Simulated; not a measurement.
# Lattice dynamics of CsI (Pm-3m)

Wanted: vibrations and spectra of CsI (Pm-3m); the cell is already relaxed. After the zone centre comes a 4×4×4 q mesh on a 8×8×8 k mesh.

Program: an electronic-structure code. Level of theory: DFT PBEsol, scalar-relativistic, plane waves, PAW; PAW set soft_1. Results are calculated unless marked as measured.

## (1) The structure

Symmetry: Pm-3m, No. 221, cubic system. The conventional cell has a = 4.507 Å, b = 4.507 Å, c = 4.507 Å, α = 90.00°, β = 90.00°, γ = 90.00°. Nearest to Cs lie 8 I at 3.90 Å. Nearest to I lie 8 Cs at 3.90 Å. Farther neighbours and most contacts between anions are not listed.

As a file:

```cif
data_structure
_symmetry_space_group_name_H-M 'P 1'
_symmetry_Int_Tables_number 1
_cell_length_a 4.5070
_cell_length_b 4.5070
_cell_length_c 4.5070
_cell_angle_alpha 90.000
_cell_angle_beta 90.000
_cell_angle_gamma 90.000
_cell_volume 91.55
loop_
_atom_site_label
_atom_site_type_symbol
_atom_site_fract_x
_atom_site_fract_y
_atom_site_fract_z
_atom_site_occupancy
Cs1 Cs 0.00000 0.00000 0.00000 1
I2 I 0.50000 0.50000 0.50000 1
```

## (2) Linear response at the zone centre

The cell comes from relaxations at this level that are not shown. The zone centre comes first: it holds the modes that light can see, as far as symmetry allows. The response to a homogeneous field gives the Born charges and the dielectric tensor, and its change with displacement the Raman tensors.

input.yaml reads:

```yaml
crystal:
  lattice:
    - [4.5070059733, 0.0, 0.0]
    - [0.0, 4.5070059733, 0.0]
    - [0.0, 0.0, 4.5070059733]
  atoms:
    - { symbol: Cs, position: [0.0, 0.0, 0.0] }
    - { symbol: I, position: [0.5, 0.5, 0.5] }
kpoints:
  mp_grid: { grid: [8, 8, 8] }
hamiltonian:
  xc: pbesol
  pseudopotentials: { kind: paw, paw: { folder: soft_1 }, xc_functional: pbe }
scf:
  occupations: { method: fixed }
output:
  eigenvalues: true
phonons:
  method: dfpt
  dielectric: true
  rigid_motions: translations
  raman: true
```

On the command line:

```bash
$ dft run input.yaml --threads 4 --pin off --max-ram 10240MiB --backend cpu --events-out ev --progress --plain --runs-dir out
```

Numbers of over 12 decimals in the logs are rounded to 6 here.

Output:

```text
Engine: dft, aarch64-unknown-linux-gnu
Pseudopotentials: kind: paw
Pseudopotential: Cs, paw, valence charge 9, recommended cutoff 420 eV (normal), soft_1/Cs.paw
Pseudopotential: I, paw, valence charge 17, recommended cutoff 420 eV (normal), soft_1/I.paw
Functional definition: PBEsol
  exchange = pbesol_x
  correlation = pbesol_c
Crystal: 2 atoms, lattice volume = 91.551 Å³
Basis set: ecut = 420 eV, 1791 PW (Γ), exchange–correlation on 64×64×64 points (8 copies of the dense FFT grid, shifted against one another)
Bands: 17, of which v1, the nominal top of the filled ones, is band 13 counted from 1 (12 counted from 0)
Symmetry: 48 space group operations
k-points: 75 of 512 (irreducible under 8 space group operations, time reversal used)
Non-local potential: Cs, projectors of the file, l = 0: 3, l = 1: 2, l = 2: 2, l = 3: 2
Non-local potential: I, projectors of the file, l = 0: 2, l = 1: 2, l = 2: 2, l = 3: 1
PAW form: soft (Blöchl's): semilocal exchange-correlation on the pseudo side does not see the compensation charge
PAW frozen core: Cs, regenerated for the run's functional, and the local potential with it (the file was generated under x = pbe(κ = 0.804, μ = 0.219515), c = pbe(β = 0.066725))
PAW frozen core: I, regenerated for the run's functional, and the local potential with it (the file was generated under x = pbe(κ = 0.804, μ = 0.219515), c = pbe(β = 0.066725))
PAW one-centre angular grid: Cs, 194 points (default); XC on 64 Gauss nodes
PAW one-centre angular grid: I, 590 points (default); XC on 64 Gauss nodes
Initial density: superposition of atomic densities (chi_scale 0.1, normalization cell, long waves kept (reshape's long-wave potential 0.00 eV rms))
Initial wavefunctions: pseudopotential atomic-orbital guess
Functional: x = pbesol(κ = 0.804, μ = 0.123457), c = pbesol(β = 0.046)
SCF iter   1: F=—  HF=-13022.597625 eV  |F-HF|=—  |Δ(HF+E_count)|=         —  Δρ=3.71e-2  dr2=3.10e0  ethr=3.10e-3  ⟨swp⟩=4.6  Hψ=5988  notcnv=0  defer=128
preconditioner: auto → Resta (q_TF=auto, 2.212 Å⁻¹)  ε∞=2.9  [insulator: Δε(μ)=2.190 eV  Ē_g=10.426 eV  n_scr=18 (ndim 8)  ℏωp=14.5 eV  f_vac=0.001  ε∞_Penn≈2.9]
SCF iter   2: F=—  HF=-13021.512783 eV  |F-HF|=—  |Δ(HF+E_count)|=    1.08e0  Δρ=1.23e-2  dr2=3.42e-1  ethr=3.10e-3  ⟨swp⟩=3.1  Hψ=3711  notcnv=0  defer=108
SCF iter   3: F=—  HF=-13021.396111 eV  |F-HF|=—  |Δ(HF+E_count)|=   1.17e-1  Δρ=3.34e-3  dr2=1.66e-2  ethr=1.31e-3  ⟨swp⟩=3.6  Hψ=2191  notcnv=0  defer=133
SCF iter   4: F=—  HF=-13021.400873 eV  |F-HF|=—  |Δ(HF+E_count)|=   4.76e-3  Δρ=1.05e-3  dr2=1.66e-3  ethr=6.37e-5  ⟨swp⟩=3.0  Hψ=2702  notcnv=0  defer=145
SCF iter   5: F=—  HF=-13021.401042 eV  |F-HF|=—  |Δ(HF+E_count)|=   1.69e-4  Δρ=1.69e-4  dr2=2.67e-5  ethr=6.38e-6  ⟨swp⟩=2.2  Hψ=1968  notcnv=0  defer=145
SCF iter   6: F=—  HF=-13021.401097 eV  |F-HF|=—  |Δ(HF+E_count)|=   5.54e-5  Δρ=2.47e-5  dr2=6.33e-7  ethr=1.03e-7  ⟨swp⟩=2.0  Hψ=1883  notcnv=0  defer=145
SCF iter   7: F=—  HF=-13021.401100 eV  |F-HF|=—  |Δ(HF+E_count)|=   2.31e-6  Δρ=4.84e-6  dr2=2.67e-8  ethr=2.44e-9  ⟨swp⟩=2.0  Hψ=1875  notcnv=0  defer=133
SCF iter   8: F=—  HF=-13021.401100 eV  |F-HF|=—  |Δ(HF+E_count)|=   3.51e-8  Δρ=1.04e-6  dr2=9.07e-10  ethr=1.03e-10  ⟨swp⟩=2.0  Hψ=2250  notcnv=0  defer=135
SCF iter   9: F=-13021.401100 eV  HF=-13021.401100 eV  |F-HF|=2.00e-11  |Δ(HF+E_count)|=  2.20e-10  Δρ=1.64e-7  dr2=2.59e-11  ethr=1.00e-12  ⟨swp⟩=12.3  Hψ=9594  notcnv=0
SCF 1 converged in 9 iterations: F = -13021.401100 eV  dr2 = 2.59e-11
  greatest PAW one-centre occupation: 0.999 electrons in one spin orbital (limit 2), on the I atom at site 1 (counted from 0), in its partial waves of l = 2
DFPT response loops at Γ: preconditioner auto → none (the input reference at scf.mixing.eps_inf says where Resta's filter doesn't serve); β = 0.50; Broyden in place of MSR1
── the response to a field inside a basis, on 8×8×8 k-points: an SCF that follows is theirs, and a resumed run solves both again ──
Bands: 14, of which v1, the nominal top of the filled ones, is band 13 counted from 1 (12 counted from 0)
k-points: 20
Initial density: handed on by an earlier stage of this run
Initial wavefunctions: pseudopotential atomic-orbital guess (no wavefunctions were taken with the density)
Eigensolver: Dense (20 Hₖ)
SCF iter   1: F=—  HF=-13021.392636 eV  |F-HF|=—  |Δ(HF+E_count)|=         —  Δρ=6.70e-5  dr2=8.17e-7  ethr=1.00e-1
preconditioner: auto → Resta (q_TF=auto, 2.212 Å⁻¹)  ε∞=3.1  [insulator: Δε(μ)=4.233 eV  Ē_g=9.942 eV  n_scr=18 (ndim 8)  ℏωp=14.5 eV  f_vac=0.006  ε∞_Penn≈3.1]
SCF iter   2: F=—  HF=-13021.392638 eV  |F-HF|=—  |Δ(HF+E_count)|=   1.98e-6  Δρ=3.52e-5  dr2=2.47e-7  ethr=3.14e-9
SCF iter   3: F=—  HF=-13021.392639 eV  |F-HF|=—  |Δ(HF+E_count)|=   8.32e-7  Δρ=2.32e-6  dr2=7.44e-9  ethr=9.51e-10
SCF iter   4: F=—  HF=-13021.392639 eV  |F-HF|=—  |Δ(HF+E_count)|=   5.76e-9  Δρ=8.23e-7  dr2=6.13e-10  ethr=2.86e-11
SCF iter   5: F=-13021.392639 eV  HF=-13021.392639 eV  |F-HF|=5.28e-11  |Δ(HF+E_count)|=   1.22e-9  Δρ=1.48e-7  dr2=2.26e-11  ethr=2.36e-12
SCF 1 converged in 5 iterations: F = -13021.392639 eV  dr2 = 2.26e-11
DFPT response loops at Γ: mixed as the last ones told, above
DFPT response loops at Γ: mixed as the last ones told, above
SCF converged after 9 iterations
Free energy (F): -13021.401100 eV
Harris-Foulkes:  -13021.401100 eV  (|F-HF|=2.00e-11)
Internal energy: -13021.401100 eV  (E = F + TS)
E sigma→0 (E₀):  -13021.401100 eV
Fermi energy:    4.284588 eV
--- Per-component energies (eV) ---
  E_band       = -426.367564
  E_kinetic    = 304.261612
  E_local      = -2578.562510  (includes V_loc(G=0)·N_el)
  E_nonlocal   = 142.401068
  E_hartree    = 1146.966877
  E_xc         = -285.844729
  E_vxc        = -249.181950  (∫ρ·V_xc dr)
  E_paw        = -9682.141546  (= ΣΔE_a)
  E_vpaw       = -339.217209  (= ΣTr[D̂ρ^β])
  E_aug_tail   = -0.002477  (compensation charges beyond the density's cutoff)
  E_ewald      = -2069.035693
  E_core_change = 0.556300  (= ΣΔE_core)
  E_smearing   = -0.000000  (= −TS)
  E_closure    = -0.000000  (closes the sum)
  Σ components = -13021.401100   (vs F -13021.401100, Δ=0.00e0)
--- Band table (eV; the first three rows and the last of 75) ---
  k-point 0: bands = [... 9 lower, -2.6874, 4.2055, 4.2055, 4.2055, 8.1298, 8.3179, 8.3179, 12.1379]
  k-point 1: bands = [... 9 lower, -2.6762, 3.8828, 4.1794, 4.1794, 8.4148, 8.4833, 8.7137, 12.0635]
  k-point 2: bands = [... 9 lower, -2.6490, 3.2686, 4.1151, 4.1151, 8.6965, 9.2670, 9.7062, 11.9981]
  k-point 74: bands = [... 9 lower, -2.9747, 2.8578, 2.8578, 2.8578, 11.4849, 11.4849, 11.4849, 12.2995]
--- Phonons (Γ-DFPT): 2 representative perturbations + reference, on 75 of 512 k-points (Σ response iterations 6) ---
  k mesh reduced under 8 symmetry operations, with k and −k counted as one. Each operation leaves every solved perturbation unchanged. A smaller set is not considered because the run solves the response to a homogeneous field
  ASR residual: 1.689e-4 → 0.000e0 eV/Å²; symmetrization residual: 1.261e-5 eV/Å²
  ASR residual per site (eV/Å²): 1.15e-5 1.69e-4
  Γ frequencies (cm⁻¹): 0.00 0.00 0.00 58.36 58.36 58.36
  ε∞ (high-frequency dielectric tensor):
        3.498805    -0.000000     0.000000
       -0.000000     3.498805     0.000000
        0.000000     0.000000     3.498805
  ε⁰ (static dielectric tensor: ions relaxed, cell fixed):
        7.754046    -0.000000     0.000000
       -0.000000     7.754046     0.000000
        0.000000     0.000000     7.754046
  ε⁰ − ε∞ (ionic part):
        4.255241    -0.000000     0.000000
       -0.000000     4.255241     0.000000
        0.000000     0.000000     4.255241
  softest optical mode at Γ: 58.36 cm⁻¹; the repairs (sum rule, projections) moved no ω² at Γ by more than (0.72 cm⁻¹)²
  Born effective charges Z* (e; rows j = field, columns β = displacement):
    site 0:
         1.32304    0.00000    0.00000
        -0.00000    1.32304    0.00000
         0.00000    0.00000    1.32304
    site 1:
        -1.32304   -0.00000    0.00000
         0.00000   -1.32304    0.00000
         0.00000   -0.00000   -1.32304
  Z* charge neutrality: 1.191e-3 e pre-enforcement
  solved inside a basis spanned on kpoints, on 8×8×8 k-points transformed towards the longest dipole: ε∞ is read to err by 1.0e-2, Z* by 1.8e-2 e (field_mesh: kpoints solves on kpoints); Z* is corrected for what the basis lacks
  Raman tensors (in the event stream and the table raman_tensors.tsv): an entry may err by 1.7e-3 Å², one of the second-order susceptibility by 4.8e-19 pm/V (basis, points and sum rule); their sum over the sites missed zero by 2.915e-20 Å² ahead of its enforcement
  optical modes at Γ without the LO–TO term, one row a degenerate level:
      ω (cm⁻¹)  modes    IR ((D/Å)²/amu)  static Raman (Å⁴/amu)  depolarisation
         58.36      3             1.8662                 0.0000               —
  optical modes at Γ + LO–TO along q̂ = [1.0000, 0.0000, 0.0000]:
      ω (cm⁻¹)  modes    IR ((D/Å)²/amu)  static Raman (Å⁴/amu)  depolarisation
         58.36      2             1.2442                 0.0000               —
         86.88      1             0.6221                 0.0000               —
  optical modes at Γ + LO–TO along q̂ = [0.0000, 1.0000, 0.0000]:
      ω (cm⁻¹)  modes    IR ((D/Å)²/amu)  static Raman (Å⁴/amu)  depolarisation
         58.36      2             1.2442                 0.0000               —
         86.88      1             0.6221                 0.0000               —
  optical modes at Γ + LO–TO along q̂ = [0.0000, 0.0000, 1.0000]:
      ω (cm⁻¹)  modes    IR ((D/Å)²/amu)  static Raman (Å⁴/amu)  depolarisation
         58.36      2             1.2442                 0.0000               —
         86.88      1             0.6221                 0.0000               —
```

The job ended after 70 s (4 threads of Arm Neoverse V1, shared host; peak memory 0.92 GiB; 4.5 min of CPU time).

The column dr2 measures how far the density is from self-consistency, as an energy; F and HF (Harris–Foulkes) agree once it is small.

Numbers from this step:

| Quantity | Value |
| --- | --- |
| gap on the k-mesh | 3.845 eV |
| volume per atom | 45.78 Å³ |
| sum-rule residual before enforcement | 1.69e-4 eV/Å² |
| miss of the charge sum rule | 0.001191 e |
| estimated error of the dielectric tensor | 0.01043 |
| estimated error of the Born charges | 0.01834 e |
| point group | m-3m |
| highest optical mode at the zone centre (no LO-TO term) | 58.36 cm⁻¹ |
| lowest optical zone-centre mode | 58.36 cm⁻¹ |
| mean high-frequency dielectric constant | 3.499 |
| largest Born charge (third of the trace) | 1.323 e |
| mean static dielectric constant | 7.754 |
| top of the zone-centre spectrum with the field | 86.88 cm⁻¹ |

Without the LO-TO term. Patterns of degenerate modes are one choice out of their space. Modes at Γ, with each element's share of the kinetic energy:

```
mode  frequency (cm⁻¹)  symmetry  Cs %  I %
   1               0.0  acoustic    51   49
   2               0.0  acoustic    51   49
   3               0.0  acoustic    51   49
   4              58.4       T1u    49   51
   5              58.4       T1u    49   51
   6              58.4       T1u    49   51
```

Displacements in mode 6 (58.4 cm⁻¹), the largest set to 1:
```
Cs1  0.00  0.00 -0.95
I2   0.00  0.00  1.00
```

Optical modes at the zone centre, without and with the macroscopic field of the longitudinal modes; each column is sorted by frequency, so a row need not hold one and the same mode. Modes with and without the field, by row:

| rank among optical modes | no field (cm⁻¹) | q along (1, 0, 0) (cm⁻¹) |
| --- | --- | --- |
| 1 | 58.4 | 58.4 |
| 2 | 58.4 | 58.4 |
| 3 | 58.4 | 86.9 |

Born charge (rows field, columns displacement) (e), principal values of the symmetric part by kind of site:

```csv
atom,atoms with these values,low,middle,high,mean
Cs1,1,1.32,1.32,1.32,1.32
I2,1,-1.32,-1.32,-1.32,-1.32
```

In full for Cs1:

```
1.32 0.00 0.00
0.00 1.32 0.00
0.00 0.00 1.32
```

High-frequency dielectric tensor:

```
3.50 0.00 0.00
0.00 3.50 0.00
0.00 0.00 3.50
```

Static dielectric tensor (ions relaxed, fixed cell):

```
7.75 0.00 0.00
0.00 7.75 0.00
0.00 0.00 7.75
```

Transverse modes. Lines of the infrared spectrum (strongest = 100):

| position (cm⁻¹) | label | relative intensity |
| --- | --- | --- |
| 58 | T1u | 100 |

Before it was imposed, the acoustic sum rule was missed by 1.7e-4 eV/Å² and the charge sum rule by 0.0012 e. Small misses are needed for a sound result but don't prove that mesh and cutoff are converged. The lowest optical mode is real, 58.4 cm⁻¹.

[end of part 1 of 2]

[Logs are printed without paths, hosts, clocks, repeated set-up lines and the standing remarks that a program may print on its own settings, such as how far it seeks lower states.]

[Hosts, paths, dates, database ids (printed as entryN), source tags and the programs' standing remarks are cut or masked in the printed files.]
